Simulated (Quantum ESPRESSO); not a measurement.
## Magnetic state of MnAs from several starts

A self-consistent run ends on one state, which hangs on the start. Several orders of MnAs are started in Quantum ESPRESSO and their energies compared.

Method: LDA; plane waves with GBRV 1.5 LDA potentials, no spin-orbit coupling, in Quantum ESPRESSO 7.5.

The database entry behind the starting cell differs from later determinations by our own check (0.1 to 0.3 % short, probably kX units), so it need not match the best structure at ambient conditions.

### Step 1. The structure

It takes space group P6_3/mmc (No. 194, hexagonal). The conventional cell has a = 3.710 Å, b = 3.710 Å, c = 5.691 Å, α = 90.00°, β = 90.00°, γ = 120.00°. Nearest to Mn lie 6 As at 2.57 Å and 2 Mn at 2.85 Å. Nearest to As lie 6 Mn at 2.57 Å. Farther neighbours are not listed.

The cell comes from the Crystallography Open Database.

### Step 2. Start 1: ferro ++

The signs are those of the starting moments on the seeded atoms, the atoms that are given a moment.

ASE passes magmoms on as starting_magnetization. pw.x reads values of 1 or more as Bohr magnetons; where all are smaller, it reads them as fractions of the valence charge.

Contents of pw.py:

```python
from ase import Atoms
from ase.calculators.espresso import Espresso, EspressoProfile

atoms = Atoms(['Mn', 'Mn', 'As', 'As'],
    cell=[[3.71, 0.0, 0.0],
         [-1.855, 3.21295425, 0.0],
         [0.0, 0.0, 5.691]],
    scaled_positions=[[0.0, 0.0, 0.0],
         [0.0, 0.0, 0.5],
         [0.33333333, 0.66666667, 0.25],
         [0.66666667, 0.33333333, 0.75]],
    pbc=True,
    magmoms=[3.5, 3.5, 0.0, 0.0])
input_data = {
    'control': {'calculation': 'scf', 'prefix': 'pwscf', 'outdir': './tmp', 'disk_io': 'nowf', 'tprnfor': True, 'tstress': True},
    'system': {'ecutwfc': 40.0, 'ecutrho': 280.0, 'nbnd': 32, 'occupations': 'smearing', 'smearing': 'fd', 'degauss': 0.00999582, 'nspin': 2},
    'electrons': {'conv_thr': 8e-09, 'electron_maxstep': 150, 'mixing_beta': 0.3},
}
atoms.calc = Espresso(
    profile=EspressoProfile(command='mpirun -n 2 pw.x -nk 2', pseudo_dir='pseudo'),
    pseudopotentials={'Mn': 'mn_lda_v1.5.uspp.F.UPF', 'As': 'as_lda_v1.uspp.F.UPF'},
    input_data=input_data,
    kpts=(8, 8, 8),
    koffset=(0, 0, 0))
atoms.get_potential_energy()
energy = atoms.calc.results['free_energy']
print(f'free energy: {energy:.6f} eV')
print('site moments (muB):', atoms.get_magnetic_moments().round(3))
```

On the command line:

```console
OMP_NUM_THREADS=1 python3 pw.py > pw.log
```

What it wrote:

```text
free energy: -6830.244311 eV
site moments (muB): [ 2.924  2.924 -0.105 -0.105]

--- espresso.pwo ---
Program PWSCF v.7.5 starts

Warning: card &CELL ignored
Warning: card &FCP ignored
Warning: card &RISM ignored

     Message from routine setup:
     using ibrav=0 with symmetry is DISCOURAGED, use correct ibrav instead

     K-points division:     npool     =       2
     Subspace diagonalization in iterative solution of the eigenvalue problem:

     G-vector sticks info
     --------------------
     sticks:   dense  smooth     PW     G-vecs:    dense   smooth      PW
     Sum         955     547    163                36183    15685    2621

     Using Slab Decomposition

     bravais-lattice index     =            0
     lattice parameter (alat)  =       7.0109  a.u.
     unit-cell volume          =     457.7872 (a.u.)^3
     number of atoms/cell      =            4
     number of atomic types    =            2
     number of electrons       =        40.00
     number of Kohn-Sham states=           32
     kinetic-energy cutoff     =      40.0000  Ry
     charge density cutoff     =     280.0000  Ry
     scf convergence threshold =      8.0E-09
     mixing beta               =       0.3000
     number of iterations used =            8  plain     mixing
     Exchange-correlation= SLA  PZ   NOGX NOGC
                           (   1   1   0   0   0   0   0)

     celldm(1)=   7.010884  celldm(2)=   0.000000  celldm(3)=   0.000000
     celldm(4)=   0.000000  celldm(5)=   0.000000  celldm(6)=   0.000000

     crystal axes: (cart. coord. in units of alat)
               a(1) = (   1.000000   0.000000   0.000000 )
               a(2) = (  -0.500000   0.866025   0.000000 )
               a(3) = (   0.000000   0.000000   1.533962 )

     reciprocal axes: (cart. coord. in units 2 pi/alat)
               b(1) = (  1.000000  0.577350 -0.000000 )
               b(2) = (  0.000000  1.154701  0.000000 )
               b(3) = (  0.000000 -0.000000  0.651907 )

     PseudoPot. # 1 for Mn read from file:
     mn_lda_v1.5.uspp.F.UPF
     Pseudo is Ultrasoft + core correction, Zval = 15.0
     Generated by new atomic code, or converted to UPF format
     Using radial grid of  859 points,  6 beta functions with:
                l(1) =   0
                l(2) =   0
                l(3) =   1
                l(4) =   1
                l(5) =   2
                l(6) =   2
     Q(r) pseudized with  8 coefficients,  rinner =    0.950   0.950   0.950
                                                       0.950   0.950

     PseudoPot. # 2 for As read from file:
     as_lda_v1.uspp.F.UPF
     Pseudo is Ultrasoft + core correction, Zval =  5.0
     Generated by new atomic code, or converted to UPF format
     Using radial grid of  875 points,  6 beta functions with:
                l(1) =   0
                l(2) =   0
                l(3) =   1
                l(4) =   1
                l(5) =   2
                l(6) =   2
     Q(r) pseudized with  8 coefficients,  rinner =    1.300   1.300   1.300
                                                       1.300   1.300

     atomic species   valence    mass     pseudopotential
     Mn               15.00    54.93804     Mn( 1.00)
     As                5.00    74.92159     As( 1.00)

     Starting magnetic structure
     atomic species   magnetization
     Mn              0.233
     As              0.000

     24 Sym. Ops., with inversion, found (12 have fractional translation)

   Cartesian axes

     site n.     atom                  positions (alat units)
         1        Mn     tau(   1) = (   0.0000000   0.0000000   0.0000000  )
         2        Mn     tau(   2) = (   0.0000000   0.0000000   0.7669811  )
         3        As     tau(   3) = (  -0.0000000   0.5773503   0.3834906  )
         4        As     tau(   4) = (   0.5000000   0.2886751   1.1504717  )

     number of k points=    50  Fermi-Dirac smearing, width (Ry)=  0.0100
                       cart. coord. in units 2pi/alat
        k(    1) = (   0.0000000   0.0000000   0.0000000), wk =   0.0019531
        k(    2) = (   0.0000000   0.0000000   0.0814883), wk =   0.0039062
        k(    3) = (   0.0000000   0.0000000   0.1629766), wk =   0.0039062
        k(    4) = (   0.0000000   0.0000000   0.2444649), wk =   0.0039062
        k(    5) = (   0.0000000   0.0000000  -0.3259533), wk =   0.0019531
        [... 45 further k-points ...]

     Dense  grid:    36183 G-vectors     FFT dimensions: (  40,  40,  60)

     Smooth grid:    15685 G-vectors     FFT dimensions: (  30,  30,  48)

     Check: negative core charge=   -0.000025
     Generating pointlists ...
     new r_m :   0.2859 (alat units)  2.0045 (a.u.) for type    1
     new r_m :   0.2859 (alat units)  2.0045 (a.u.) for type    2

     Initial potential from superposition of free atoms

     starting charge      38.9995, renormalised to      40.0000
     Starting wfcs are   34 randomized atomic wfcs

     Self-consistent Calculation

     iteration #  1     ecut=    40.00 Ry     beta= 0.30
     Davidson diagonalization with overlap
     ethr =  1.00E-02,  avg # of iterations =  4.2

     total energy              =    -501.18897568 Ry
     estimated scf accuracy    <       2.75885953 Ry

     total magnetization       =     5.74 Bohr mag/cell
     absolute magnetization    =     5.94 Bohr mag/cell

     iteration #  2     ecut=    40.00 Ry     beta= 0.30
     Davidson diagonalization with overlap
     ethr =  6.90E-03,  avg # of iterations =  2.2

     total energy              =    -501.66225065 Ry
     estimated scf accuracy    <       2.58733791 Ry

     total magnetization       =     4.67 Bohr mag/cell
     absolute magnetization    =     5.32 Bohr mag/cell

     iteration #  3     ecut=    40.00 Ry     beta= 0.30
     Davidson diagonalization with overlap
     ethr =  6.47E-03,  avg # of iterations =  1.1

     total energy              =    -502.00221972 Ry
     estimated scf accuracy    <       0.04955288 Ry

     total magnetization       =     5.91 Bohr mag/cell
     absolute magnetization    =     6.40 Bohr mag/cell

     [... further iterations left out ...]

     iteration #  8     ecut=    40.00 Ry     beta= 0.30
     Davidson diagonalization with overlap
     ethr =  7.47E-09,  avg # of iterations =  5.5

     total energy              =    -502.01374107 Ry
     estimated scf accuracy    <       0.00000089 Ry

     total magnetization       =     5.86 Bohr mag/cell
     absolute magnetization    =     6.47 Bohr mag/cell

     iteration #  9     ecut=    40.00 Ry     beta= 0.30
     Davidson diagonalization with overlap
     ethr =  2.21E-09,  avg # of iterations =  1.7

     total energy              =    -502.01374126 Ry
     estimated scf accuracy    <       0.00000005 Ry

     total magnetization       =     5.86 Bohr mag/cell
     absolute magnetization    =     6.47 Bohr mag/cell

     iteration # 10     ecut=    40.00 Ry     beta= 0.30
     Davidson diagonalization with overlap
     ethr =  1.34E-10,  avg # of iterations =  4.7

     total energy              =    -502.01374132 Ry
     estimated scf accuracy    <       0.00000003 Ry

     total magnetization       =     5.86 Bohr mag/cell
     absolute magnetization    =     6.47 Bohr mag/cell

     iteration # 11     ecut=    40.00 Ry     beta= 0.30
     Davidson diagonalization with overlap
     ethr =  7.31E-11,  avg # of iterations =  1.5

     Magnetic moment per site  (integrated on atomic sphere of radius R)
     atom   1 (R=0.286)  charge= 13.3817  magn=  2.9238
     atom   2 (R=0.286)  charge= 13.3817  magn=  2.9238
     atom   3 (R=0.286)  charge=  2.9959  magn= -0.1048
     atom   4 (R=0.286)  charge=  2.9959  magn= -0.1048

     End of self-consistent calculation

     Number of k-points >= 100: set verbosity='high' to print the bands.

     the Fermi energy is    10.7906 ev

!    total energy              =    -502.01374133 Ry
     estimated scf accuracy    <          4.2E-09 Ry
     smearing contrib. (-TS)   =      -0.01353933 Ry
     internal energy E=F+TS    =    -502.00020200 Ry

     The total energy is F=E-TS. E is the sum of the following terms:
     one-electron contribution =    -274.37348930 Ry
     hartree contribution      =     152.63618088 Ry
     xc contribution           =    -114.77753163 Ry
     ewald contribution        =    -265.48536195 Ry

     total magnetization       =     5.86 Bohr mag/cell
     absolute magnetization    =     6.47 Bohr mag/cell

     convergence has been achieved in  11 iterations

     Forces acting on atoms (cartesian axes, Ry/au):

     atom    1 type  1   force =     0.00000000    0.00000000    0.00000000
     atom    2 type  1   force =     0.00000000    0.00000000    0.00000000
     atom    3 type  2   force =     0.00000000    0.00000000    0.00000000
     atom    4 type  2   force =    -0.00000000   -0.00000000    0.00000000

     Total force =     0.000000     Total SCF correction =     0.000000

     Computing stress (Cartesian axis) and pressure

          total   stress  (Ry/bohr**3)                   (kbar)     P=     -136.28
  -0.00086723   0.00000000   0.00000000         -127.57        0.00        0.00
   0.00000000  -0.00086723   0.00000000            0.00     -127.57        0.00
   0.00000000   0.00000000  -0.00104487            0.00        0.00     -153.71

=------------------------------------------------------------------------------=
   JOB DONE.
=------------------------------------------------------------------------------=
```

It took 70 s on 2 MPI ranks of Arm Neoverse V1, shared host; peak memory 0.39 GiB.

Spin moment in the atom's sphere by atom:

| atom | spin moment in the atom's sphere (μB) |
| --- | --- |
| Mn1 | 2.92 |
| Mn2 | 2.92 |
| As3 | -0.10 |
| As4 | -0.10 |

This step gave:

| Item | Value |
| --- | --- |
| smearing term TS | 0.1842 eV |
| pressure | -13.63 GPa |
| magnetization | 5.856 μB |
| absolute magnetization | 6.47 μB |
| final state | ferromagnetic |

### Step 3. Run 2 (antiferro +−)

pw.py, as its differences from that of step 2:

```diff
@@ -12,6 +12,6 @@
     pbc=True,
-    magmoms=[3.5, 3.5, 0.0, 0.0])
+    magmoms=[3.5, -3.5, 0.0, 0.0])
 input_data = {
     'control': {'calculation': 'scf', 'prefix': 'pwscf', 'outdir': './tmp', 'disk_io': 'nowf', 'tprnfor': True, 'tstress': True},
-    'system': {'ecutwfc': 40.0, 'ecutrho': 280.0, 'nbnd': 32, 'occupations': 'smearing', 'smearing': 'fd', 'degauss': 0.00999582, 'nspin': 2},
+    'system': {'ecutwfc': 40.0, 'ecutrho': 280.0, 'nbnd': 28, 'occupations': 'smearing', 'smearing': 'fd', 'degauss': 0.00999582, 'nspin': 2},
     'electrons': {'conv_thr': 8e-09, 'electron_maxstep': 150, 'mixing_beta': 0.3},
```

On the command line:

```console
OMP_NUM_THREADS=1 python3 pw.py > pw.log
```

What it wrote:

```text
[banner, memory and clock lines left out]
free energy: -6830.142449 eV
site moments (muB): [ 2.775 -2.775  0.     0.   ]

--- espresso.pwo ---
Program PWSCF v.7.5 starts

Warning: card &CELL ignored
Warning: card &FCP ignored
Warning: card &RISM ignored

     Message from routine setup:
     using ibrav=0 with symmetry is DISCOURAGED, use correct ibrav instead

     bravais-lattice index     =            0
     lattice parameter (alat)  =       7.0109  a.u.
     unit-cell volume          =     457.7872 (a.u.)^3
     number of atoms/cell      =            4
     number of atomic types    =            3
     number of electrons       =        40.00
     number of Kohn-Sham states=           28
     kinetic-energy cutoff     =      40.0000  Ry
     charge density cutoff     =     280.0000  Ry
     scf convergence threshold =      8.0E-09
     mixing beta               =       0.3000
     number of iterations used =            8  plain     mixing
     Exchange-correlation= SLA  PZ   NOGX NOGC
                           (   1   1   0   0   0   0   0)

     celldm(1)=   7.010884  celldm(2)=   0.000000  celldm(3)=   0.000000
     celldm(4)=   0.000000  celldm(5)=   0.000000  celldm(6)=   0.000000

     crystal axes: (cart. coord. in units of alat)
               a(1) = (   1.000000   0.000000   0.000000 )
               a(2) = (  -0.500000   0.866025   0.000000 )
               a(3) = (   0.000000   0.000000   1.533962 )

     reciprocal axes: (cart. coord. in units 2 pi/alat)
               b(1) = (  1.000000  0.577350 -0.000000 )
               b(2) = (  0.000000  1.154701  0.000000 )
               b(3) = (  0.000000 -0.000000  0.651907 )

     PseudoPot. # 1 for Mn read from file:
     mn_lda_v1.5.uspp.F.UPF
     Pseudo is Ultrasoft + core correction, Zval = 15.0

     PseudoPot. # 2 for Mn read from file:
     mn_lda_v1.5.uspp.F.UPF
     Pseudo is Ultrasoft + core correction, Zval = 15.0

     PseudoPot. # 3 for As read from file:
     as_lda_v1.uspp.F.UPF
     Pseudo is Ultrasoft + core correction, Zval =  5.0

     atomic species   valence    mass     pseudopotential
     Mn               15.00    54.93804     Mn( 1.00)
     Mn1              15.00    54.93804     Mn( 1.00)
     As                5.00    74.92159     As( 1.00)

     Starting magnetic structure
     atomic species   magnetization
     Mn              0.233
     Mn1            -0.233
     As              0.000

     12 Sym. Ops., with inversion, found

   Cartesian axes

     site n.     atom                  positions (alat units)
         1        Mn     tau(   1) = (   0.0000000   0.0000000   0.0000000  )
         2        Mn1    tau(   2) = (   0.0000000   0.0000000   0.7669811  )
         3        As     tau(   3) = (  -0.0000000   0.5773503   0.3834906  )
         4        As     tau(   4) = (   0.5000000   0.2886751   1.1504717  )

     number of k points=    65  Fermi-Dirac smearing, width (Ry)=  0.0100
                       cart. coord. in units 2pi/alat
        k(    1) = (   0.0000000   0.0000000   0.0000000), wk =   0.0019531
        k(    2) = (   0.0000000   0.0000000   0.0814883), wk =   0.0039062
        k(    3) = (   0.0000000   0.0000000   0.1629766), wk =   0.0039062
        k(    4) = (   0.0000000   0.0000000   0.2444649), wk =   0.0039062
        k(    5) = (   0.0000000   0.0000000  -0.3259533), wk =   0.0019531
        [... 60 further k-points ...]

     Dense  grid:    36183 G-vectors     FFT dimensions: (  40,  40,  60)

     Smooth grid:    15685 G-vectors     FFT dimensions: (  30,  30,  45)

     Check: negative core charge=   -0.000025
     Generating pointlists ...
     new r_m :   0.2859 (alat units)  2.0045 (a.u.) for type    1
     new r_m :   0.2859 (alat units)  2.0045 (a.u.) for type    2
     new r_m :   0.2859 (alat units)  2.0045 (a.u.) for type    3

     Initial potential from superposition of free atoms

     starting charge      38.9995, renormalised to      40.0000
     Starting wfcs are   34 randomized atomic wfcs

     Self-consistent Calculation

     iteration #  1     ecut=    40.00 Ry     beta= 0.30
     Davidson diagonalization with overlap
     ethr =  1.00E-02,  avg # of iterations =  2.6

     total energy              =    -501.29688126 Ry
     estimated scf accuracy    <       2.49742932 Ry

     total magnetization       =    -0.00 Bohr mag/cell
     absolute magnetization    =     5.94 Bohr mag/cell

     iteration #  2     ecut=    40.00 Ry     beta= 0.30
     Davidson diagonalization with overlap
     ethr =  6.24E-03,  avg # of iterations =  2.4

     total energy              =    -501.73508176 Ry
     estimated scf accuracy    <       1.94704160 Ry

     total magnetization       =    -0.00 Bohr mag/cell
     absolute magnetization    =     5.24 Bohr mag/cell

     [... further iterations left out ...]

     iteration # 13     ecut=    40.00 Ry     beta= 0.30
     Davidson diagonalization with overlap
     ethr =  4.68E-10,  avg # of iterations =  3.7

     total energy              =    -502.00625461 Ry
     estimated scf accuracy    <       0.00000006 Ry

     total magnetization       =    -0.00 Bohr mag/cell
     absolute magnetization    =     6.04 Bohr mag/cell

     iteration # 14     ecut=    40.00 Ry     beta= 0.30
     Davidson diagonalization with overlap
     ethr =  1.60E-10,  avg # of iterations =  2.3

     Magnetic moment per site  (integrated on atomic sphere of radius R)
     atom   1 (R=0.286)  charge= 13.3844  magn=  2.7753
     atom   2 (R=0.286)  charge= 13.3844  magn= -2.7754
     atom   3 (R=0.286)  charge=  2.9899  magn=  0.0000
     atom   4 (R=0.286)  charge=  2.9899  magn=  0.0000

     End of self-consistent calculation

     Number of k-points >= 100: set verbosity='high' to print the bands.

     the Fermi energy is    10.6751 ev

!    total energy              =    -502.00625462 Ry
     estimated scf accuracy    <          1.9E-09 Ry
     smearing contrib. (-TS)   =      -0.01702863 Ry
     internal energy E=F+TS    =    -501.98922599 Ry

     The total energy is F=E-TS. E is the sum of the following terms:
     one-electron contribution =    -274.35061337 Ry
     hartree contribution      =     152.57988931 Ry
     xc contribution           =    -114.73313999 Ry
     ewald contribution        =    -265.48536195 Ry

     total magnetization       =    -0.00 Bohr mag/cell
     absolute magnetization    =     6.04 Bohr mag/cell

     convergence has been achieved in  14 iterations

     Forces acting on atoms (cartesian axes, Ry/au):

     atom    1 type  1   force =     0.00000000    0.00000000    0.00000000
     atom    2 type  2   force =    -0.00000000    0.00000000    0.00000000
     atom    3 type  3   force =    -0.00000000    0.00000000   -0.00000441
     atom    4 type  3   force =     0.00000000    0.00000000    0.00000441

     Total force =     0.000006     Total SCF correction =     0.000008
     SCF correction compared to forces is large: reduce conv_thr to get better values

     Computing stress (Cartesian axis) and pressure

          total   stress  (Ry/bohr**3)                   (kbar)     P=     -152.62
  -0.00104080  -0.00000000  -0.00000000         -153.11       -0.00       -0.00
  -0.00000000  -0.00104080  -0.00000000           -0.00     -153.11       -0.00
   0.00000000   0.00000000  -0.00103085            0.00        0.00     -151.64
```

It took 91 s on 2 MPI ranks; peak memory 0.44 GiB; 3 min of CPU time.

Spin moment in the atom's sphere by atom:

| atom | spin moment in the atom's sphere (μB) |
| --- | --- |
| Mn1 | 2.78 |
| Mn2 | -2.78 |
| As3 | 0.00 |
| As4 | 0.00 |

Read from the output:

```
smearing term TS       : 0.2317 eV
pressure               : -15.26 GPa
magnetization          : 0 μB
absolute magnetization : 6.041 μB
final state            : antiferromagnetic
```

[end of part 1 of 2]

[Logs and program files are shortened in this print: banners, set-up blocks, solver, clock and traceback lines can be left out without a mark of their own.]

[Logs are printed without paths, hosts, clocks, repeated set-up lines and the standing remarks that a program may print on its own settings, such as how far it seeks lower states.]

[Hosts, paths, dates, database ids (printed as entryN), source tags and the programs' standing remarks are cut or masked in the printed files.]

[Where a cell is said to come from a database of computed structures, the database is the Materials Project.]
